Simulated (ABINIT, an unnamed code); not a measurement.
# A GW chain in ABINIT: Sr3AsN (Pm-3m), part 3 of 3

Aim: the G0W0 gap of Sr3AsN (Pm-3m) on PBEsol, step by step.

ABINIT 10.8.3; PBEsol and many-body steps on it, plane waves. Known limits of the many-body steps: not at the basis limit; screening runs away on this mesh; no spin-orbit coupling; coarse k mesh.

So far. Step 4 (Empty states on the mesh, 2×2×2 mesh, 267 bands): On this mesh the gap is 0.403 eV. Step 5 (Screening, 2×2×2 mesh, 243 bands, screening to 176.9 eV): Local fields lower ε∞ by 9 %. The value itself is an artefact of the mesh, where one narrow direct gap carries too much weight.

## (6) Self-energy, 2×2×2 mesh, 243 bands, screening to 176.9 eV

The self-energy is evaluated for the states that the input lists, and the levels follow from it, in one-shot runs by the linearised quasiparticle equation.

This step: G0W0 on PBEsol, plane waves, norm-conserving pseudopotentials.

The input, run.abi:

```
acell 3*1.0 Angstrom
rprim 
  5.095669390000 0.000000000000 0.000000000000
  0.000000000000 5.095669390000 0.000000000000
  0.000000000000 0.000000000000 5.095669390000
ntypat 3
znucl 38 33 7
natom 5
typat 1 1 1 2 3
xred 
  0.000000000000 0.500000000000 0.500000000000
  0.500000000000 0.000000000000 0.500000000000
  0.500000000000 0.500000000000 0.000000000000
  0.000000000000 0.000000000000 0.000000000000
  0.500000000000 0.500000000000 0.500000000000
pp_dirpath "pseudos"
pseudos "Sr.upf, As.upf, N.upf"
ecut 44
ngkpt 2 2 2
nshiftk 1
shiftk 0 0 0
kptopt 1
chksymbreak 0
istwfk *1
occopt 1
irdwfk 1
optdriver 4
nband 243
gwcalctyp 0
ecutsigx 44
symsigma 1
nkptgw 1
kptgw 
  0.0000000000 0.0000000000 0.0000000000
bdgw 
  27 32
ecuteps 6.5
irdscr 1
ppmodel 1
indata_prefix "in"
outdata_prefix "out"
tmpdata_prefix "tmp"
```

The run is started by

```console
OMP_NUM_THREADS=1 mpirun -n 4 abinit run.abi > log
```

Numbers of over 12 decimals in the logs are rounded to 6 here.

What it wrote:

```text
.Version 10.8.3 of ABINIT. v10.8.2 released Aug 2026.

 Symmetries : space group Pm -3 m (#221); Bravais cP (primitive cubic)
[... echo of the input left out ...]
== DATASET  1 ==================================================================
-   mpi_nproc: 4, omp_nthreads: 1 (-1 if OMP is not activated)

--- !DatasetInfo
iteration_state: {dtset: 1, }
dimensions: {natom: 5, nkpt: 4, mband: 243, nsppol: 1, nspinor: 1, nspden: 1, mpw: 12533, }
cutoff_energies: {ecut:  44.0, pawecutdg:  -1.0, }
electrons: {nelect:   5.80000000E+01, charge:   0.00000000E+00, occopt:   1.00000000E+00, tsmear:   1.00000000E-02, }

 SIGMA: Calculation of the GW corrections

 Based on a program developped by R.W. Godby, V. Olevano, G. Onida, and L. Reining.
 Incorporated in ABINIT by V. Olevano, G.-M. Rignanese, and M. Torrent.
.Using double precision arithmetic ; gwpc =  8

[... cell and pseudopotentials left out ...]
--------------------------------------------------------------------------------

 ==== K-mesh for the wavefunctions ====
 Number of points in the irreducible wedge :     4
[... list of points left out ...]
 Together with 48 symmetry operations and time-reversal symmetry
 yields     8 points in the full Brillouin Zone.

 ==== Q-mesh for screening function ====
 Number of points in the irreducible wedge :     4
[... list of points left out ...]
 Together with 48 symmetry operations and time-reversal symmetry
 yields     8 points in the full Brillouin Zone.

 vcoul_init : cutoff-mode = AUXILIARY_FUNCTION
 q-points for optical limit:   1
     1)      0.000010    0.000020    0.000030
 setmesh: FFT mesh size selected  =    60x   60x   60
          total number of points  =       216000

 Number of electrons calculated from density =   58.0000; Expected =   58.0000
 average of density, n =  0.064957
 r_s =    1.5432
 omega_plasma =   24.5850 [eV]

 === KS Band Gaps ===
  >>>> For spin  1
   Minimum direct gap =   0.4031 [eV], located at k-point      :   0.0000  0.0000  0.0000
   Fundamental gap    =   0.4031 [eV], Top of valence bands at :   0.0000  0.0000  0.0000
                                       Bottom of conduction at :   0.0000  0.0000  0.0000
 SIGMA fundamental parameters:
 PLASMON POLE MODEL  1
 number of plane-waves for SigmaX                12533
 number of plane-waves for SigmaC and W            739
 number of plane-waves for wavefunctions         12533
 number of bands                                   243
 number of independent spin polarizations            1
 number of spinorial components                      1
 number of k-points in IBZ                           4
 number of q-points in IBZ                           4
 number of symmetry operations                      48
 number of k-points in BZ                            8
 number of q-points in BZ                            8
 number of frequencies for dSigma/dE                 9
 frequency step for dSigma/dE [eV]                0.25
 number of omega for Sigma on real axis              0
 max omega for Sigma on real axis  [eV]           0.00
 zcut for avoiding poles [eV]                     0.10

 EPSILON^-1 parameters (SCR file):
 dimension of the eps^-1 matrix on file            739
 dimension of the eps^-1 matrix used               739
 number of plane-waves for wavefunctions         12533
 number of bands                                   243
 number of q-points in IBZ                           4
 number of frequencies                               2
 number of real frequencies                          1
 number of imag frequencies                          1

 matrix elements of self-energy operator (all in [eV])

 Perturbative Calculation

--- !SelfEnergy_ee
iteration_state: {dtset: 1, }
kpoint     : [   0.000,    0.000,    0.000, ]
spin       : 1
KS_gap     :    0.403
QP_gap     :    0.625
Delta_QP_KS:    0.222
data: !SigmaeeData |
     Band     E0 <VxcDFT>   SigX SigC(E0)      Z dSigC/dE  Sig(E)    E-E0       E
       27   6.452 -15.300 -18.259   3.065   0.746  -0.340 -15.221   0.079   6.531
       28   6.452 -15.300 -18.259   3.065   0.746  -0.340 -15.221   0.079   6.531
       29   6.452 -15.300 -18.259   3.065   0.746  -0.340 -15.221   0.079   6.531
       30   6.855  -9.771  -5.438  -3.957   0.800  -0.250  -9.469   0.301   7.156
       31   6.898  -8.375  -3.998  -4.067   0.806  -0.241  -8.125   0.250   7.148
       32   6.898  -8.375  -3.998  -4.067   0.806  -0.241  -8.125   0.250   7.148

== END DATASET(S) ==============================================================
================================================================================

 -outvars: echo values of variables after computation  --------
           etotal      0.0000000000E+00
            nband         243
             nkpt           4
          spgroup         221
 [... the other variables as echoed above ...]

 Calculation completed.
```

Numbers from this step:

```
G0W0 gap on the points computed              : 0.617 eV
starting gap on the mesh                     : 0.4030 eV
k of the valence top                         : 0, 0, 0
k of the conduction bottom                   : 0, 0, 0
Z at the valence top                         : 0.746
Z at the conduction bottom                   : 0.806
least direct G0W0 gap on the computed points : 0.617 eV
```

The gap on the mesh goes from 0.40 eV to 0.62 eV, a correction of +0.21 eV.

Limits: finite bands, cutoff and mesh; no spin-orbit coupling; coarse k mesh. v1 is the top filled band, c1 the lowest empty one. Levels before and after the correction, in eV, zero at the valence-band top of each column:

```
           conduction bottom  valence top
Kohn-Sham               0.40         0.00
     G0W0               0.62         0.00
```

```
             level  energy (eV)
Kohn-Sham  Γ v3-v1        0.000
Kohn-Sham     Γ c1        0.403
Kohn-Sham  Γ c2-c3        0.446
     G0W0  Γ v3-v1        0.000
     G0W0     Γ c1        0.625
     G0W0  Γ c2-c3        0.617
```

## (8) Summary of results

```yaml
pbesol_gap: 0.40 eV, direct
g0w0_gap_on_the_mesh: 0.62 eV
gw_settings: 2×2×2 mesh, 243 bands, screening to 176.9 eV, Godby-Needs plasmon pole
known_limits: not at the basis limit; screening runs away on this mesh; no spin-orbit coupling; coarse k mesh
```

In words: G0W0 moves the gap on the mesh from 0.40 eV to 0.62 eV (+0.21 eV), with Z of 0.75 and 0.81 at the edges. Local fields lower the RPA ε∞ on this mesh from 191.56 to 173.55; a Γ-centred mesh this coarse tends to raise both, most where the direct gap is narrow, while a short band sum lowers them. Only 1 of the mesh's irreducible points was corrected, so a valley elsewhere could overtake. The dearest step here is «empty states on the mesh». Bands and cutoff are finite, so the gap is not at the basis limit. The miss can reach some tenths of an eV and take either sign; the mesh is an error of its own. In the G0W0 run levels were corrected at 1 k point alone, so a gap called «on the mesh» is the least over those, and an edge elsewhere would be missed. The 2×2×2 mesh is coarse for this cell, which bears on the long-range parts of exchange and screening. On this mesh the RPA ε∞ passes 90, more than nearly any semiconductor shows; a coarse mesh does this where one point with a narrow direct gap carries much weight. The screening is then too strong, and the G0W0 gap should not be taken as the material's. The many-body steps are scalar-relativistic: spin-orbit coupling is not in them.

[Paths, hosts, dates, memory and timing lines, banners, echoed tables and standing remarks are left out of the program output.]

[Logs are printed without paths, hosts, clocks, repeated set-up lines and the standing remarks that a program may print on its own settings, such as how far it seeks lower states.]

[Runs of the session that timed out or met a known fault of the program may be left out.]

[Hosts, paths, dates, database ids (printed as entryN), source tags and the programs' standing remarks are cut or masked in the printed files.]

[G0W0 gaps are taken among the corrected bands and points alone; a level outside them can change the order at an edge.]

[Where the unnamed code stands beside ABINIT at settings called matched, ABINIT's density can come from a denser mesh and the files from another edition; pairs whose starting gaps differed by over 0.03 eV were left out, so agreement reads better than it is.]
